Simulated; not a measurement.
**Lattice dynamics of BaF2 (Frankdicksonite, Fm-3m)**

Wanted: vibrations and spectra of BaF2 (Frankdicksonite, Fm-3m); the cell is already relaxed. After the zone centre comes a 4×4×4 q mesh on a 8×8×8 k mesh.

Program: an electronic-structure code. Level of theory: DFT LDA, scalar-relativistic, plane waves, PAW. Results are calculated unless marked as measured.

### Step 1. The starting structure

Symmetry: Fm-3m, No. 225, cubic system. Conventional cell: a = 6.044 Å, b = 6.044 Å, c = 6.044 Å, α = 90.00°, β = 90.00°, γ = 90.00°. Nearest to Ba lie 8 F at 2.62 Å. F has 4 Ba at 2.62 Å nearest. Farther neighbours and most contacts between anions are not listed.

Coordinates:

```cif
data_structure
_symmetry_space_group_name_H-M 'P 1'
_symmetry_Int_Tables_number 1
_cell_length_a 4.2741
_cell_length_b 4.2741
_cell_length_c 4.2741
_cell_angle_alpha 60.000
_cell_angle_beta 60.000
_cell_angle_gamma 60.000
_cell_volume 55.21
loop_
_atom_site_label
_atom_site_type_symbol
_atom_site_fract_x
_atom_site_fract_y
_atom_site_fract_z
_atom_site_occupancy
Ba1 Ba 0.00000 0.00000 0.00000 1
F2 F 0.25000 0.25000 0.25000 1
F3 F 0.75000 0.75000 0.75000 1
```

### Step 2. Zone-centre response

The cell comes from relaxations at this level that are not shown. The zone centre comes first: it holds the modes that light can see, as far as symmetry allows. The response to a homogeneous field gives the Born charges and the dielectric tensor, and its change with displacement the Raman tensors.

Contents of input.yaml:

```yaml
crystal:
  lattice:
    - [0.0, 3.0222339554, 3.0222339554]
    - [3.0222339554, 0.0, 3.0222339554]
    - [3.0222339554, 3.0222339554, 0.0]
  atoms:
    - { symbol: Ba, position: [0.0, 0.0, 0.0] }
    - { symbol: F, position: [0.25, 0.25, 0.25] }
    - { symbol: F, position: [0.75, 0.75, 0.75] }
kpoints:
  mp_grid: { grid: [8, 8, 8] }
hamiltonian:
  xc: lda
scf:
  occupations: { method: fixed }
output:
  eigenvalues: true
phonons:
  method: dfpt
  dielectric: true
  rigid_motions: translations
  raman: true
```

Run with:

```bash
dft run input.yaml --threads 4 --pin off --max-ram 7168MiB --backend cpu --events-out ev --progress --plain --runs-dir out
```

Numbers of over 12 decimals in the logs are rounded to 6 here.

The log of the run:

```text
Engine: dft, aarch64-unknown-linux-gnu
Pseudopotentials: kind: paw
Pseudopotential: Ba, paw, valence charge 10, recommended cutoff 420 eV (normal), Ba.paw
Pseudopotential: F, paw, valence charge 7, recommended cutoff 420 eV (normal), F.paw
Functional definition: SPW92
  exchange = slater_x
  correlation = pw_c
Crystal: 3 atoms, lattice volume = 55.210 Å³
Basis set: ecut = 420 eV, 1067 PW (Γ), exchange–correlation on 60×60×60 points (8 copies of the dense FFT grid, shifted against one another)
Bands: 16, of which v1, the nominal top of the filled ones, is band 12 counted from 1 (11 counted from 0)
Symmetry: 48 space group operations
k-points: 95 of 512 (irreducible under 4 space group operations, time reversal used)
Non-local potential: Ba, projectors of the file, l = 0: 3, l = 1: 2, l = 2: 2, l = 3: 2
Non-local potential: F, projectors of the file, l = 0: 2, l = 1: 2, l = 2: 1
PAW form: soft (Blöchl's): semilocal exchange-correlation on the pseudo side does not see the compensation charge
PAW frozen core: Ba, regenerated for the run's functional, and the local potential with it (the file was generated under x = pbe(κ = 0.804, μ = 0.219515), c = pbe(β = 0.066725))
PAW frozen core: F, regenerated for the run's functional, and the local potential with it (the file was generated under x = pbe(κ = 0.804, μ = 0.219515), c = pbe(β = 0.066725))
PAW one-centre angular grid: Ba, 194 points (default); XC on 64 Gauss nodes
PAW one-centre angular grid: F, 110 points (default); XC on 64 Gauss nodes
Initial density: superposition of atomic densities (neutral atoms: chi_scale 0, normalization atom), corrected by the library's trained network
Initial wavefunctions: pseudopotential atomic-orbital guess
Functional: x = slater, c = lda
SCF iter   1: F=—  HF=-7373.382401 eV  |F-HF|=—  |Δ(HF+E_count)|=         —  Δρ=1.67e-2  dr2=1.16e-1  ethr=1.77e-3  ⟨swp⟩=4.6  Hψ=7933  notcnv=0  defer=151
preconditioner: auto → none  [insulator: Δε(μ)=6.494 eV  Ē_g=16.688 eV  n_scr=14 (ndim 8)  ℏωp=24.5 eV  f_vac=0.124  ε∞_Penn≈3.2]
SCF iter   2: F=—  HF=-7373.361139 eV  |F-HF|=—  |Δ(HF+E_count)|=   2.13e-2  Δρ=1.12e-2  dr2=3.77e-2  ethr=4.81e-4  ⟨swp⟩=2.3  Hψ=3594  notcnv=0  defer=142
SCF iter   3: F=—  HF=-7373.349857 eV  |F-HF|=—  |Δ(HF+E_count)|=   1.13e-2  Δρ=1.46e-3  dr2=5.60e-4  ethr=1.57e-4  ⟨swp⟩=2.5  Hψ=2372  notcnv=0  defer=173
SCF iter   4: F=—  HF=-7373.349708 eV  |F-HF|=—  |Δ(HF+E_count)|=   1.49e-4  Δρ=1.46e-4  dr2=5.16e-6  ethr=2.33e-6  ⟨swp⟩=2.7  Hψ=3351  notcnv=0  defer=175
SCF iter   5: F=—  HF=-7373.349706 eV  |F-HF|=—  |Δ(HF+E_count)|=   1.22e-6  Δρ=1.19e-5  dr2=6.18e-8  ethr=2.15e-8  ⟨swp⟩=2.0  Hψ=2573  notcnv=0  defer=91
SCF iter   6: F=—  HF=-7373.349706 eV  |F-HF|=—  |Δ(HF+E_count)|=   1.29e-7  Δρ=2.79e-6  dr2=2.35e-9  ethr=2.57e-10  ⟨swp⟩=2.0  Hψ=2654  notcnv=0  defer=51
SCF iter   7: F=-7373.349706 eV  HF=-7373.349706 eV  |F-HF|=2.73e-12  |Δ(HF+E_count)|=  3.42e-10  Δρ=1.54e-7  dr2=3.90e-12  ethr=1.00e-12  ⟨swp⟩=10.0  Hψ=11905  notcnv=0
SCF 1 converged in 7 iterations: F = -7373.349706 eV  dr2 = 3.90e-12
  greatest PAW one-centre occupation: 0.956 electrons in one spin orbital (limit 2), on the Ba atom at site 0 (counted from 0), in its partial waves of l = 0
DFPT response loops at Γ: preconditioner auto → none (the input reference at scf.mixing.eps_inf says where Resta's filter doesn't serve); β = 0.50; Broyden in place of MSR1
── the response to a field inside a basis, on 8×8×8 k-points: an SCF that follows is theirs, and a resumed run solves both again ──
Bands: 13, of which v1, the nominal top of the filled ones, is band 12 counted from 1 (11 counted from 0)
k-points: 60 of 512 (irreducible under 12 space group operations)
Initial density: handed on by an earlier stage of this run
Initial wavefunctions: pseudopotential atomic-orbital guess (no wavefunctions were taken with the density)
Eigensolver: Dense (60 Hₖ)
SCF iter   1: F=—  HF=-7373.353512 eV  |F-HF|=—  |Δ(HF+E_count)|=         —  Δρ=8.11e-4  dr2=6.02e-5  ethr=1.00e-1
preconditioner: auto → none  [insulator: Δε(μ)=6.878 eV  Ē_g=15.114 eV  n_scr=14 (ndim 8)  ℏωp=24.5 eV  f_vac=0.108  ε∞_Penn≈3.6]
SCF iter   2: F=—  HF=-7373.353488 eV  |F-HF|=—  |Δ(HF+E_count)|=   2.34e-5  Δρ=3.25e-4  dr2=2.71e-5  ethr=2.51e-7
SCF iter   3: F=—  HF=-7373.353483 eV  |F-HF|=—  |Δ(HF+E_count)|=   5.44e-6  Δρ=2.06e-4  dr2=5.63e-6  ethr=1.13e-7
SCF iter   4: F=—  HF=-7373.353481 eV  |F-HF|=—  |Δ(HF+E_count)|=   2.15e-6  Δρ=1.34e-5  dr2=3.20e-8  ethr=2.34e-8
SCF iter   5: F=—  HF=-7373.353481 eV  |F-HF|=—  |Δ(HF+E_count)|=  5.66e-10  Δρ=1.81e-6  dr2=6.40e-10  ethr=1.33e-10
SCF iter   6: F=-7373.353481 eV  HF=-7373.353481 eV  |F-HF|=2.73e-12  |Δ(HF+E_count)|=  1.46e-11  Δρ=5.53e-8  dr2=8.12e-13  ethr=2.67e-12
SCF 1 converged in 6 iterations: F = -7373.353481 eV  dr2 = 8.12e-13
DFPT response loops at Γ: mixed as the last ones told, above
DFPT response loops at Γ: mixed as the last ones told, above
DFPT response loops at Γ: mixed as the last ones told, above
SCF converged after 7 iterations
Free energy (F): -7373.349706 eV
Harris-Foulkes:  -7373.349706 eV  (|F-HF|=2.73e-12)
Internal energy: -7373.349706 eV  (E = F + TS)
E sigma→0 (E₀):  -7373.349706 eV
Fermi energy:    3.460107 eV
--- Per-component energies (eV) ---
  E_band       = -91.481879
  E_kinetic    = 582.252113
  E_local      = -1495.737154  (includes V_loc(G=0)·N_el)
  E_nonlocal   = 211.538225
  E_hartree    = 561.917045
  E_xc         = -325.218346
  E_vxc        = -340.792545  (∫ρ·V_xc dr)
  E_paw        = -5432.623992  (= ΣΔE_a)
  E_vpaw       = -172.580623  (= ΣTr[D̂ρ^β])
  E_aug_tail   = 0.004041  (compensation charges beyond the density's cutoff)
  E_ewald      = -1475.990657
  E_core_change = 0.509019  (= ΣΔE_core)
  E_smearing   = -0.000000  (= −TS)
  E_closure    = -0.000000  (closes the sum)
  Σ components = -7373.349706   (vs F -7373.349706, Δ=0.00e0)
--- Band table (eV; the first three rows and the last of 95) ---
  k-point 0: bands = [... 8 lower, 1.6649, 3.2941, 3.2941, 3.2941, 10.2257, 12.9055, 12.9055, 15.4766]
  k-point 1: bands = [... 8 lower, 1.8704, 3.1725, 3.2773, 3.2773, 10.6045, 12.8844, 12.8844, 15.2478]
  k-point 2: bands = [... 8 lower, 2.3563, 2.9332, 3.2524, 3.2524, 11.4480, 12.8653, 12.8653, 14.6732]
  k-point 94: bands = [... 8 lower, 3.0272, 3.0685, 3.0685, 3.1212, 10.8966, 13.5750, 13.7670, 13.7670]
--- Phonons (Γ-DFPT): 2 representative perturbations + reference, on 95 of 512 k-points (Σ response iterations 7) ---
  k mesh reduced under 4 symmetry operations, with k and −k counted as one. Each operation leaves every solved perturbation unchanged. A smaller set is not considered because the run solves the response to a homogeneous field
  ASR residual: 2.789e-5 → 0.000e0 eV/Å²; symmetrization residual: 6.537e-7 eV/Å²
  ASR residual per site (eV/Å²): 1.90e-5 2.79e-5 2.79e-5
  Γ frequencies (cm⁻¹): 0.00 0.00 0.00 200.39 200.39 200.39 255.40 255.40 255.40
  ε∞ (high-frequency dielectric tensor):
        2.468711    -0.000000    -0.000000
        0.000000     2.468711     0.000000
        0.000000    -0.000000     2.468711
  ε⁰ (static dielectric tensor: ions relaxed, cell fixed):
        7.667058     0.000000    -0.000000
        0.000000     7.667058    -0.000000
       -0.000000    -0.000000     7.667058
  ε⁰ − ε∞ (ionic part):
        5.198347     0.000000    -0.000000
        0.000000     5.198347    -0.000000
       -0.000000    -0.000000     5.198347
  softest optical mode at Γ: 200.39 cm⁻¹; the repairs (sum rule, projections) moved no ω² at Γ by more than (0.70 cm⁻¹)²
  Born effective charges Z* (e; rows j = field, columns β = displacement):
    site 0:
         2.64021    0.00000   -0.00000
         0.00000    2.64021    0.00000
         0.00000   -0.00000    2.64021
    site 1:
        -1.32010   -0.00000    0.00000
        -0.00000   -1.32010   -0.00000
         0.00000    0.00000   -1.32010
    site 2:
        -1.32010    0.00000    0.00000
        -0.00000   -1.32010   -0.00000
         0.00000    0.00000   -1.32010
  Z* charge neutrality: 1.390e-5 e pre-enforcement
  k-mesh period / interband length: 34.2 Å / 0.95 Å = 35.89 at k = (0.0000, 0.0000, 0.0000), direct gap 6.932 eV — 14 or more, which is no proof of convergence
  Raman tensors (in the event stream and the table raman_tensors.tsv): an entry may err by 6.2e-3 Å², one of the second-order susceptibility by 2.0e-20 pm/V (basis, points and sum rule); their sum over the sites missed zero by 4.441e-16 Å² ahead of its enforcement
  optical modes at Γ without the LO–TO term, one row a degenerate level:
      ω (cm⁻¹)  modes    IR ((D/Å)²/amu)  static Raman (Å⁴/amu)  depolarisation
        200.39      3            16.2105                 0.0000               —
        255.40      3             0.0000                 7.2988           0.750
  optical modes at Γ + LO–TO along q̂ = [1.0000, 0.0000, 0.0000]:
      ω (cm⁻¹)  modes    IR ((D/Å)²/amu)  static Raman (Å⁴/amu)  depolarisation
        200.39      2            10.8070                 0.0000               —
        255.40      3             0.0000                 7.2988           0.750
        353.15      1             5.4035                 0.0000               —
  optical modes at Γ + LO–TO along q̂ = [0.0000, 1.0000, 0.0000]:
      ω (cm⁻¹)  modes    IR ((D/Å)²/amu)  static Raman (Å⁴/amu)  depolarisation
        200.39      2            10.8070                 0.0000               —
        255.40      3             0.0000                 7.2988           0.750
        353.15      1             5.4035                 0.0000               —
  optical modes at Γ + LO–TO along q̂ = [0.0000, 0.0000, 1.0000]:
      ω (cm⁻¹)  modes    IR ((D/Å)²/amu)  static Raman (Å⁴/amu)  depolarisation
        200.39      2            10.8070                 0.0000               —
        255.40      3             0.0000                 7.2988           0.750
        353.15      1             5.4035                 0.0000               —
```

Wall time 3.6 min (4 threads of Arm Neoverse N1, shared host); peak memory 0.91 GiB; 9.2 min of CPU time.

Numbers from this step:

```yaml
gap_on_the_k_mesh: 6.766 eV
volume_per_atom: 18.40 Å³
sum_rule_residual_before_enforcement: 2.79e-5 eV/Å²
miss_of_the_charge_sum_rule: 1.39e-5 e
point_group: m-3m
highest_optical_mode_at_the_zone_centre_no_lo_to_term: 255.4 cm⁻¹
lowest_optical_zone_centre_mode: 200.4 cm⁻¹
mean_high_frequency_dielectric_constant: 2.469
largest_born_charge_third_of_the_trace: 2.640 e
mean_static_dielectric_constant: 7.667
top_of_the_zone_centre_spectrum_with_the_field: 353.1 cm⁻¹
```

Without the LO-TO term. Patterns of degenerate modes are one choice out of their space. The modes at Γ (shares of kinetic energy by element, %):

```tsv
mode	frequency (cm⁻¹)	symmetry	Ba %	F %
1	0.0	acoustic	78	22
2	0.0	acoustic	78	22
3	0.0	acoustic	78	22
4	200.4	T1u	22	78
5	200.4	T1u	22	78
6	200.4	T1u	22	78
7	255.4	T2g	0	100
8	255.4	T2g	0	100
9	255.4	T2g	0	100
```

Displacements in mode 5 (200.4 cm⁻¹), the largest set to 1:
```
Ba1  0.00  0.00 -0.28
F2   0.00  0.00  1.00
F3   0.00  0.00  1.00
```

Displacements in mode 7 (255.4 cm⁻¹), the largest set to 1:
```
Ba1  0.00  0.00  0.00
F2   0.36 -1.00 -0.06
F3  -0.36  1.00  0.06
```

Optical modes at the zone centre, without and with the macroscopic field of the longitudinal modes; each column is sorted by frequency, so a row need not hold one and the same mode. Modes with and without the field, by row:

```tsv
rank among optical modes	no field (cm⁻¹)	q along (1, 0, 0) (cm⁻¹)
1	200.4	200.4
2	200.4	200.4
3	200.4	255.4
4	255.4	255.4
5	255.4	255.4
6	255.4	353.1
```

Born charge (rows field, columns displacement) (e), principal values of the symmetric part by kind of site:

```tsv
atom	atoms with these values	low	middle	high	mean
Ba1	1	2.64	2.64	2.64	2.64
F2	2	-1.32	-1.32	-1.32	-1.32
```

In full for Ba1:

```
2.64 0.00 0.00
0.00 2.64 0.00
0.00 0.00 2.64
```

High-frequency dielectric tensor:

```
2.47 0.00 0.00
0.00 2.47 0.00
0.00 0.00 2.47
```

Static dielectric tensor (ions relaxed, fixed cell):

```
7.67 0.00 0.00
0.00 7.67 0.00
0.00 0.00 7.67
```

Transverse modes. Lines of the infrared spectrum (strongest = 100):

```tsv
position (cm⁻¹)	label	relative intensity
200	T1u	100
255	T2g	0.0
```

Activity x (w_L - w)^4 (n + 1)/w, 532 nm, 300 K; modes without the macroscopic field alone. Raman lines, with heights relative to the strongest:

```tsv
position (cm⁻¹)	label	relative intensity
200	T1u	0.0
255	T2g	100
```

Before it was imposed, the acoustic sum rule was missed by 2.8e-5 eV/Å² and the charge sum rule by 1.4e-5 e. Small misses are needed for a sound result but don't prove that mesh and cutoff are converged. The lowest optical mode is real, 200 cm⁻¹.

[end of part 1 of 2]

[Logs are printed without paths, hosts, clocks, repeated set-up lines and the standing remarks that a program may print on its own settings, such as how far it seeks lower states.]

[Hosts, paths, dates, database ids (printed as entryN), source tags and the programs' standing remarks are cut or masked in the printed files.]
